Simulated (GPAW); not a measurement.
# Al K ELNES/XANES of AlWO4 (Cmmm) from DFT

What does one-electron theory with a core hole give for the Al K edge of AlWO4 (Cmmm)?

Method: X-ray absorption from dipole matrix elements to empty bands, plane-wave PAW LDA, without spin-orbit coupling, in GPAW 26.7.0.

**1. The structure**

Symmetry: Cmmm, No. 65, orthorhombic system. The conventional cell has a = 6.343 Å, b = 6.643 Å, c = 2.822 Å, α = 90.00°, β = 90.00°, γ = 90.00°. Nearest to W lie 6 O at 1.91 to 2.01 Å. Nearest to Al lie 6 O at 1.89 Å. O has 1 Al at 1.89 Å and 2 W at 2.01 Å nearest. Nearest to O lie 2 Al at 1.89 Å and 1 W at 1.91 Å. Farther neighbours and most contacts between anions are not listed.

**2. The field without a hole**

A plain self-consistent run shows whether there is a gap, which decides the set-up of the core-hole run.

The input, scf.py:

```python
import numpy as np
from ase import Atoms
from ase.parallel import parprint, paropen
from gpaw import GPAW, PW, FermiDirac, Mixer, MixerDif, setup_paths
from gpaw.test import gen
setup_paths.insert(0, '.')
gen('Al', name='nch1s', xcname='LDA', corehole=(1, 0, 0), write_xml=True)
from gpaw.mpi import world
world.barrier()

atoms = Atoms('WAlO4',
    cell=[[3.17173431, -3.32172528, 0],
     [3.17173431, 3.32172528, 0],
     [0, 0, 2.82216346]],
    scaled_positions=[[0, 0, 0.5],
     [0.5, 0.5, 0],
     [0.21529261, 0.78470739, 0],
     [0.78470739, 0.21529261, 0],
     [0.69829635, 0.69829635, 0.5],
     [0.30170365, 0.30170365, 0.5]],
    pbc=True)
atoms.calc = calc = GPAW(legacy_gpaw=True, mode=PW(500), xc='LDA', setups={1: 'nch1s'},
    kpts={'size': (6, 6, 9), 'gamma': True}, occupations=FermiDirac(0.05),
    charge=0, mixer=Mixer(0.1, 5, 50), maxiter=150,
    convergence={'density': 0.0001}, txt='scf.txt')
energy = atoms.get_potential_energy() + calc.get_reference_energy()
ef = calc.get_fermi_level()
out = dict(energy=energy, fermi=ef, forces=atoms.get_forces().tolist())
parprint(f'all-electron energy {energy:.4f} eV, Fermi level {ef:.4f} eV')
ev = np.array([[calc.get_eigenvalues(k, s) for k in range(len(calc.get_ibz_k_points()))] for s in range(calc.get_number_of_spins())])
out['homo'], out['lumo'], out['counts'] = ev[ev < ef].max(), ev[ev > ef].min(), sorted(set((ev < ef).sum((0, 2)).tolist()))
out['filled'] = (ev[:, 0] < ef).sum(1).tolist()
import json
with paropen('out.json', 'w') as f:
    json.dump(out, f)
```

On the command line:

```bash
$ OMP_NUM_THREADS=1 mpirun -n 4 gpaw python scf.py
```

Numbers of over 12 decimals in the logs are rounded to 6 here.

What it wrote:

```text
Input parameters:
  convergence: {density: 0.0001}
  kpts: {gamma: True,
         size: (6, 6, 9)}
  maxiter: 150
  mixer: {backend: pulay,
          beta: 0.1,
          method: separate,
          nmaxold: 5,
          weight: 50}
  mode: {ecut: 500.0,
         name: pw}
  occupations: {fixmagmom: False,
                name: fermi-dirac,
                width: 0.05}
  setups: {1: nch1s}

Initialize ...

[... PAW data sets ...]

Reference energy: -453206.159801  # eV

Spin-paired calculation

[... convergence settings ...]
Symmetries present (total): 8
  [... symmetry matrices ...]

324 k-points: 6 x 6 x 9 Monkhorst-Pack grid + [1/12,1/12,0.000000]
65 k-points in the irreducible part of the Brillouin zone
       k-points in crystal coordinates                weights
   0:     0.00000000    0.00000000    0.00000000          1/324
   1:     0.00000000    0.00000000    0.11111111          2/324
   2:     0.00000000    0.00000000    0.22222222          2/324
   3:     0.00000000    0.00000000    0.33333333          2/324
   4:     0.00000000    0.00000000    0.44444444          2/324
   5:     0.16666667   -0.16666667    0.00000000          2/324
   6:     0.16666667   -0.16666667    0.11111111          4/324
   7:     0.16666667   -0.16666667    0.22222222          4/324
   8:     0.16666667   -0.16666667    0.33333333          4/324
   9:     0.16666667   -0.16666667    0.44444444          4/324
          ...
  64:     0.50000000    0.50000000    0.44444444          2/324

Wave functions: Plane wave expansion
  Cutoff energy: 500.000 eV
  Number of coefficients (min, max): 1495, 1531
  Pulay-stress correction: 0.000000 eV/Ang^3 (de/decut=0.000000)
  Using FFTW library
  Wavefunction extrapolation:
    Improved wavefunction reuse through dual PAW basis

Occupation numbers: Fermi-Dirac:
  width: 0.0500  # eV

Eigensolver
   Davidson(niter=2)

Densities:
  Coarse grid: 24*24*15 grid
  Fine grid: 48*48*30 grid
  Total Charge: 0.000000

Density mixing:
  Method: separate
  Backend: pulay
  Linear mixing parameter: 0.1
  old densities: 5
  Width of damping distribution: 1.1
  Damping of long wavelength oscillations: 50

[... Hamiltonian set-up ...]
Number of atoms: 6
Number of atomic orbitals: 33
Number of bands in calculation: 29
Number of valence electrons: 41
Bands to converge: occupied

... initialized

Initializing position-dependent things.

Density initialized from atomic densities
Creating initial wave functions:
  29 bands from LCAO basis set

        W    O      O
                  O
                Al
               O

Atomic positions and initial magnetic moments

Positions:
   0 W      0.000000    0.000000    1.411082    ( 0.0000,  0.0000,  0.0000)
   1 Al     3.171734    0.000000    0.000000    ( 0.0000,  0.0000,  0.0000)
   2 O      3.171734    1.891439    0.000000    ( 0.0000,  0.0000,  0.0000)
   3 O      3.171734   -1.891439    0.000000    ( 0.0000,  0.0000,  0.0000)
   4 O      4.429621   -0.000000    1.411082    ( 0.0000,  0.0000,  0.0000)
   5 O      1.913848   -0.000000    1.411082    ( 0.0000,  0.0000,  0.0000)

Unit cell:
           periodic     x           y           z      points  spacing
  1. axis:    yes    3.171734   -3.321725    0.000000    24     0.1912
  2. axis:    yes    3.171734    3.321725    0.000000    24     0.1912
  3. axis:    yes    0.000000    0.000000    2.822163    15     0.1881

  Lengths:   4.592794   4.592794   2.822163
  Angles:   90.000000  90.000000  92.646454

Effective grid spacing dv^(1/3) = 0.1902

iter:   1   -60.940302
iter:   2   -57.323477   -1.11  -0.86
iter:   3   -54.735867   -0.77  -0.99
iter:   4   -54.632515   -2.55  -1.36
iter:   5   -54.690389   -1.79  -1.38
iter:   6   -54.573434   -1.92  -1.75
iter:   7   -54.518383   -2.66  -1.97
iter:   8   -54.516809   -4.52  -2.72
iter:   9   -54.516820c  -4.78  -3.01
iter:  10   -54.517119c  -4.51  -3.12
iter:  11   -54.516770c  -5.00  -3.06
iter:  12   -54.516753c  -6.00  -3.51
iter:  13   -54.516734c  -6.38  -3.55
iter:  14   -54.516730c  -6.97  -4.15c
iter:  15   -54.516729c  -7.93c -4.36c

Converged after 15 iterations.

Dipole moment: (-0.000000, -0.000000, -0.000000) |e|*Ang

Energy contributions relative to reference atoms: (reference = -453206.159801)

Kinetic:        +30.850632
Potential:      -33.096618
External:        +0.000000
XC:             -52.308758
Entropy (-ST):   -0.019153
Local:           +0.047592
SIC:             +0.000000
--------------------------
Free energy:    -54.526305
Extrapolated:   -54.516729

Showing only first 2 kpts
 Kpt  Band  Eigenvalues  Occupancy
  0    18      5.76561    2.00000
  0    19      6.54739    2.00000
  0    20      6.83527    2.00000
  0    21      9.86383    0.00000

  1    18      5.63179    2.00000
  1    19      6.42628    2.00000
  1    20      7.43825    2.00000
  1    21      9.80303    0.00000

Fermi level: 8.60093

No gap
No difference between direct/indirect transitions

Forces in eV/Ang:
  0 W    -0.00000    0.00000    0.00000
  1 Al    0.00000    0.00000    0.00000
  2 O     0.00000    0.61903    0.00000
  3 O     0.00000   -0.61903    0.00000
  4 O     0.63310    0.00000    0.00000
  5 O    -0.63310    0.00000    0.00000
Scalar-relativistic atomic LDA calculation for Al (Aluminium, Z=13)
Core hole in 1s state (1s occupation: 2.0)
450 radial gridpoints.
|------------------------------------------------|
|------------------------------------------------|
[... the atom generator's iteration count ...]

Energy contributions:
-------------------------
Kinetic:     +241.907748
XC:           -17.475820
Potential:   -466.184455
-------------------------
Total:       -241.752526

state      eigenvalue         ekin         rmax
-----------------------------------------------
1s^2.0 :   -55.275624    79.068605        0.079
2s^2.0 :    -3.950529    10.716381        0.498
2p^6.0 :    -2.562254     9.904148        0.428
3s^2.0 :    -0.287726     1.129441        2.062
3p^1.0 :    -0.102289     0.654006        2.636
-----------------------------------------------
(units: Bohr and Hartree)

Generating PAW setup
Kinetic energy of the core from tauc = 239.438228
Cutoffs:
rc(s)=2.050
rc(p)=2.050
rc(d)=2.050
rc(vbar)=1.845
rc(comp)=2.050
rc(nct)=2.050

Kinetic energy of the core states: 238.994859
Charge: 0.0
Core electrons: 10.0
Valence electrons: 3.0
Pseudo-core charge: 0.393537
Shape function alpha=2.380
Pseudo-electron charge 3.499916
state    eigenvalue         norm
--------------------------------
3s(2) :    -0.287726     1.053448
*s    :     0.712274
3p(1) :    -0.102289     0.999482
*p    :     0.897711
*d    :     0.000000
--------------------------------

Diagonalizing with gridspacing h=0.050

state   all-electron     PAW
-------------------------------
3s:      -0.287726    -0.287811
3p:      -0.102289    -0.102345
*d:                    0.027274
*f:                    0.064816
-------------------------------
all-electron energy -453260.6765 eV, Fermi level 8.6009 eV
```

Run time: 14 s. Hardware: 4 MPI ranks of Arm Neoverse V2, shared host; peak memory 0.2 GiB.

The mesh shows no gap, so the system is treated as a metal and the core electron is put at the Fermi level (neutral cell).

**3. Spectrum without a core hole, Al atom 2**

This cheap baseline ignores the attraction of the hole: it shows the absorber's empty states as they are in the ground state. The data set with a hole of occupation 0 only carries the core orbital.

The absorber has 6 O at 1.89 Å (octahedral, site symmetry mmm).

The input, xas.py:

```python
import numpy as np
from ase import Atoms
from ase.parallel import parprint, paropen
from gpaw import GPAW, PW, FermiDirac, Mixer, MixerDif, setup_paths
from gpaw.test import gen
setup_paths.insert(0, '.')
gen('Al', name='nch1s', xcname='LDA', corehole=(1, 0, 0), write_xml=True)
from gpaw.mpi import world
world.barrier()

atoms = Atoms('WAlO4',
    cell=[[3.17173431, -3.32172528, 0],
     [3.17173431, 3.32172528, 0],
     [0, 0, 2.82216346]],
    scaled_positions=[[0, 0, 0.5],
     [0.5, 0.5, 0],
     [0.21529261, 0.78470739, 0],
     [0.78470739, 0.21529261, 0],
     [0.69829635, 0.69829635, 0.5],
     [0.30170365, 0.30170365, 0.5]],
    pbc=True)
atoms.calc = calc = GPAW(legacy_gpaw=True, mode=PW(500), xc='LDA', setups={1: 'nch1s'},
    kpts={'size': (8, 8, 12), 'gamma': True}, occupations=FermiDirac(0.1),
    charge=0, mixer=Mixer(0.1, 5, 50), maxiter=150,
    convergence={'density': 0.0001}, txt='scf.txt')
energy = atoms.get_potential_energy() + calc.get_reference_energy()
ef = calc.get_fermi_level()
out = dict(energy=energy, fermi=ef, forces=atoms.get_forces().tolist())
parprint(f'all-electron energy {energy:.4f} eV, Fermi level {ef:.4f} eV')
ev = np.array([[calc.get_eigenvalues(k, s) for k in range(len(calc.get_ibz_k_points()))] for s in range(calc.get_number_of_spins())])
out['homo'], out['lumo'], out['counts'] = ev[ev < ef].max(), ev[ev > ef].min(), sorted(set((ev < ef).sum((0, 2)).tolist()))
out['filled'] = (ev[:, 0] < ef).sum(1).tolist()

from ase.units import Ha
from gpaw.xas import dipole_matrix_elements
nb = int(calc.get_number_of_electrons() / 2) + 44
top = nb
nscf = calc.fixed_density(kpts={'size': (7, 7, 11), 'gamma': True},
    convergence={'eigenstates': 1.0}, txt='nscf.txt')
nscf.diagonalize_full_hamiltonian(nbands=nb)
cell = atoms.cell.array
ops = [cell.T @ U.T @ np.linalg.inv(cell.T) for U in nscf.wfs.kd.symmetry.op_scc]
E = np.arange(-25, 34, 0.1)
fwhm = np.interp(E, [4, 25], [0.9, 3.5])
Y, X, zero, highest = 0, 0, 1e9, 1e9
for spin in range(nscf.get_number_of_spins()):
    wfs = nscf.wfs
    A = dipole_matrix_elements(wfs.setups[1])
    eps = np.zeros((wfs.kd.nibzkpts, nb))
    d = np.zeros((3, A.shape[1], wfs.kd.nibzkpts, nb), complex)
    for kpt in wfs.kpt_u:
        if kpt.s == spin and 1 in kpt.P_ani:
            eps[kpt.k] = kpt.eps_n * Ha
            d[:, :, kpt.k] = (kpt.weight * wfs.nspins / 2) ** 0.5 * np.inner(A, kpt.P_ani[1])
    world.sum(eps)
    world.sum(d)
    T = np.einsum('amkn,bmkn->abkn', d, d.conj()).real
    T = sum(np.einsum('ai,ijkn,bj->abkn', R, T, R) for R in ops) / len(ops)
    empty = eps > ef
    zero, highest = min(zero, eps[empty].min()), min(highest, eps[:, top - 1].min())
    lines = [(eps, T, empty)] if spin == 0 else lines + [(eps, T, empty)]
for eps, T, empty in lines:
    f = np.einsum('aakn->akn', T).reshape(3, -1)
    x = eps.ravel() - zero
    w = np.interp(x, E, fwhm) / 2.35482
    g = np.exp(-0.5 * ((E[:, None] - x) / w) ** 2) / (w * (2 * np.pi) ** 0.5)
    Y = Y + (f * empty.ravel()) @ g.T
    X = X + (f * ~empty.ravel()) @ g.T
out.update(E=E.round(2).tolist(), xas=Y.tolist(), xes=X.tolist(), zero=zero, valid=highest - zero, nk=len(eps), nb=nb)
for i in range(0, len(E), 10):
    parprint(f'{E[i]:7.2f}', *(f'{v:10.3e}' for v in Y[:, i]))
import json
with paropen('out.json', 'w') as f:
    json.dump(out, f)
```

On the command line:

```bash
$ OMP_NUM_THREADS=1 mpirun -n 4 gpaw python xas.py
```

What it wrote:

```text
Input parameters:
  convergence: {density: 0.0001}
  kpts: {gamma: True,
         size: (8, 8, 12)}
  maxiter: 150
  mixer: {backend: pulay,
          beta: 0.1,
          method: separate,
          nmaxold: 5,
          weight: 50}
  mode: {ecut: 500.0,
         name: pw}
  occupations: {fixmagmom: False,
                name: fermi-dirac,
                width: 0.1}
  setups: {1: nch1s}

Initialize ...

[...]
*p    :     0.897711
*d    :     0.000000
--------------------------------

Diagonalizing with gridspacing h=0.050

state   all-electron     PAW
-------------------------------
3s:      -0.287726    -0.287811
3p:      -0.102289    -0.102345
*d:                    0.027274
*f:                    0.064816
-------------------------------
all-electron energy -453260.7003 eV, Fermi level 8.6259 eV
[...]
32.00  8.783e-06  7.623e-06  8.192e-06
  33.00  8.282e-06  7.427e-06  7.798e-06
[key lines of the parts left out:]
Converged after 14 iterations.
Dipole moment: (-0.000000, -0.000000, -0.000000) |e|*Ang
Free energy:    -54.559787
Fermi level: 8.62589
```

Run time: 3.6 min. Hardware: 4 MPI ranks; peak memory 0.5 GiB.

The Al K spectrum, Al atom 2, no core hole (energy from the lowest empty level; intensity scaled to a mean of 1 over the first 20 eV; polarised curves are means over the symmetry-equivalent atoms):

| E (eV) | isotropic | ε ∥ x | ε ∥ y | ε ∥ z |
| --- | --- | --- | --- | --- |
| -2.0 | 0.00 | 0.00 | 0.00 | 0.00 |
| -1.0 | 0.00 | 0.00 | 0.00 | 0.00 |
| 0.0 | 0.07 | 0.13 | 0.05 | 0.04 |
| 1.0 | 0.15 | 0.13 | 0.07 | 0.23 |
| 2.0 | 0.03 | 0.02 | 0.06 | 0.01 |
| 3.0 | 0.00 | 0.00 | 0.01 | 0.00 |
| 4.0 | 0.03 | 0.00 | 0.04 | 0.04 |
| 5.0 | 0.23 | 0.01 | 0.42 | 0.26 |
| 6.0 | 0.23 | 0.09 | 0.27 | 0.31 |
| 7.0 | 0.35 | 0.78 | 0.11 | 0.15 |
| 8.0 | 0.51 | 0.98 | 0.30 | 0.26 |
| 9.0 | 0.47 | 0.64 | 0.40 | 0.38 |
| 10.0 | 0.78 | 0.92 | 0.67 | 0.73 |
| 11.0 | 1.27 | 1.57 | 1.36 | 0.87 |
| 12.0 | 2.27 | 2.56 | 2.91 | 1.33 |
| 13.0 | 2.96 | 2.72 | 3.54 | 2.64 |
| 14.0 | 2.84 | 1.82 | 2.37 | 4.34 |
| 15.0 | 2.23 | 1.51 | 1.40 | 3.78 |
| 16.0 | 1.52 | 1.53 | 1.34 | 1.71 |
| 17.0 | 1.20 | 1.42 | 1.50 | 0.68 |
| 18.0 | 1.15 | 1.31 | 1.46 | 0.68 |
| 19.0 | 1.15 | 1.15 | 1.32 | 0.99 |
| 20.0 | 1.06 | 0.89 | 1.09 | 1.21 |
| 21.0 | 0.87 | 0.69 | 0.80 | 1.14 |
| 22.0 | 0.68 | 0.63 | 0.57 | 0.83 |
| 23.0 | 0.53 | 0.62 | 0.42 | 0.54 |
| 24.0 | 0.44 | 0.56 | 0.36 | 0.39 |
| 25.0 | 0.41 | 0.50 | 0.36 | 0.36 |
| 26.0 | 0.43 | 0.48 | 0.41 | 0.40 |
| 27.0 | 0.48 | 0.49 | 0.51 | 0.45 |
| 28.0 | 0.57 | 0.55 | 0.65 | 0.50 |
| 29.0 | 0.69 | 0.66 | 0.82 | 0.59 |
| 30.0 | 0.82 | 0.81 | 0.92 | 0.72 |
| 31.0 | 0.91 | 0.95 | 0.92 | 0.85 |
| 32.0 | 0.93 | 0.99 | 0.86 | 0.93 |

Main maxima below 24 eV (height): 0.7 eV (0.16) and 13.3 eV (2.99). A K edge sees empty p states on the absorber.

The same matrix elements for filled bands give the Al K emission of Al atom 2 (ground-state approximation; energy from the lowest empty level, largest value 1):

```csv
E (eV),emission
-24.00,0.00
-23.25,0.00
-22.50,0.00
-21.75,0.00
-21.00,0.03
-20.25,0.19
-19.50,0.43
-18.75,0.30
-18.00,0.02
-17.25,0.00
-16.50,0.00
-15.75,0.00
-15.00,0.00
-14.25,0.00
-13.50,0.00
-12.75,0.00
-12.00,0.00
-11.25,0.00
-10.50,0.00
-9.75,0.06
-9.00,0.37
-8.25,0.77
-7.50,0.98
-6.75,0.72
-6.00,0.66
-5.25,0.79
-4.50,0.70
-3.75,0.32
-3.00,0.11
-2.25,0.02
-1.50,0.06
-0.75,0.07
0.00,0.04
0.75,0.00
1.50,0.00
2.25,0.00
3.00,0.00
```

Emission maxima: -19.4 eV (0.44), -7.6 eV (1.00) and -5.0 eV (0.83).

**4. Supercell without a hole, the energy reference**

The photon energy needs a difference of total energies, so the cell and mesh of the coming hole run are first run without a hole.

The input, scf.py:

```python
import numpy as np
from ase import Atoms
from ase.parallel import parprint, paropen
from gpaw import GPAW, PW, FermiDirac, Mixer, MixerDif, setup_paths
from gpaw.test import gen
setup_paths.insert(0, '.')
gen('Al', name='nch1s', xcname='LDA', corehole=(1, 0, 0), write_xml=True)
from gpaw.mpi import world
world.barrier()

atoms = Atoms('W5Al5O20',
    cell=[[0, 6.64345056, 0],
     [-6.34346862, 0, 2.82216346],
     [3.17173431, -3.32172528, 5.64432692]],
    scaled_positions=[[0.1, 0.1, 0.2],
     [0.3, 0.3, 0.6],
     [0.7, 0.7, 0.4],
     [0.5, 0.5, 0],
     [0.9, 0.9, 0.8],
     [0.1, 0.6, 0.2],
     [0.3, 0.8, 0.6],
     [0.7, 0.2, 0.4],
     [0.5, 0, 0],
     [0.9, 0.4, 0.8],
     [0.38470739, 0.6, 0.2],
     [0.58470739, 0.8, 0.6],
     [0.98470739, 0.2, 0.4],
     [0.78470739, 0, 0],
     [0.18470739, 0.4, 0.8],
     [0.81529261, 0.6, 0.2],
     [0.01529261, 0.8, 0.6],
     [0.41529261, 0.2, 0.4],
     [0.21529261, 0, 0],
     [0.61529261, 0.4, 0.8],
     [0.23965927, 0.54136292, 0.47931854],
     [0.43965927, 0.74136292, 0.87931854],
     [0.83965927, 0.14136292, 0.67931854],
     [0.63965927, 0.94136292, 0.27931854],
     [0.03965927, 0.34136292, 0.07931854],
     [0.16034073, 0.85863708, 0.32068146],
     [0.36034073, 0.05863708, 0.72068146],
     [0.76034073, 0.45863708, 0.52068146],
     [0.56034073, 0.25863708, 0.12068146],
     [0.96034073, 0.65863708, 0.92068146]],
    pbc=True)
atoms.calc = calc = GPAW(legacy_gpaw=True, mode=PW(500), xc='LDA', setups={5: 'nch1s'},
    kpts={'size': (4, 4, 4), 'gamma': True}, occupations=FermiDirac(0.1),
    charge=0, mixer=Mixer(0.1, 5, 50), maxiter=150,
    convergence={'density': 0.0001}, txt='scf.txt')
energy = atoms.get_potential_energy() + calc.get_reference_energy()
ef = calc.get_fermi_level()
out = dict(energy=energy, fermi=ef, forces=atoms.get_forces().tolist())
parprint(f'all-electron energy {energy:.4f} eV, Fermi level {ef:.4f} eV')
ev = np.array([[calc.get_eigenvalues(k, s) for k in range(len(calc.get_ibz_k_points()))] for s in range(calc.get_number_of_spins())])
out['homo'], out['lumo'], out['counts'] = ev[ev < ef].max(), ev[ev > ef].min(), sorted(set((ev < ef).sum((0, 2)).tolist()))
out['filled'] = (ev[:, 0] < ef).sum(1).tolist()
import json
with paropen('out.json', 'w') as f:
    json.dump(out, f)
```

On the command line:

```bash
$ OMP_NUM_THREADS=1 mpirun -n 4 gpaw python scf.py
```

What it wrote:

```text
Input parameters:
  convergence: {density: 0.0001}
  kpts: {gamma: True,
         size: (4, 4, 4)}
  maxiter: 150
  mixer: {backend: pulay,
          beta: 0.1,
          method: separate,
          nmaxold: 5,
          weight: 50}
  mode: {ecut: 500.0,
         name: pw}
  occupations: {fixmagmom: False,
                name: fermi-dirac,
                width: 0.1}
  setups: {5: nch1s}

Initialize ...

[...]
<dir> UserWarning: Initial realspace grid (35,36,40) inconsistent with symmetries.
  warnings.warn(
<dir> UserWarning: Using symmetrized grid: (40,36,40).

  warnings.warn('Using symmetrized grid: ({},{},{}).\n'.format(*N_c))
<dir> UserWarning: Initial realspace grid (35,36,40) inconsistent with symmetries.
  warnings.warn(
<dir> UserWarning: Using symmetrized grid: (40,36,40).

  warnings.warn('Using symmetrized grid: ({},{},{}).\n'.format(*N_c))
all-electron energy -2266303.5190 eV, Fermi level 8.5905 eV
[key lines of the parts left out:]
Converged after 17 iterations.
Dipole moment: (-0.000000, -0.000000, -0.000000) |e|*Ang
Free energy:   -272.804977
Fermi level: 8.59052
```

Elapsed: 3.8 min, on 4 MPI ranks; peak memory 0.59 GiB; 15 min of CPU time.

Reference energy: -2266303.519 eV with the cores included.

[end of part 1 of 3]

[Banner, clock and machine lines of the logs are left out without a mark of their own.]

[Logs are printed without paths, hosts, clocks, repeated set-up lines and the standing remarks that a program may print on its own settings, such as how far it seeks lower states.]

[Hosts, paths, dates, database ids (printed as entryN), source tags and the programs' standing remarks are cut or masked in the printed files.]

[Lists of maxima count a maximum above −3 eV only where it reaches 4 % of the highest in the window and stands out from its surroundings by 2 % of it (1.5 % where it reaches 55 %); shoulders and weaker maxima are passed over, and of the rest the first, up to two pre-edge ones and the few strongest are named.]
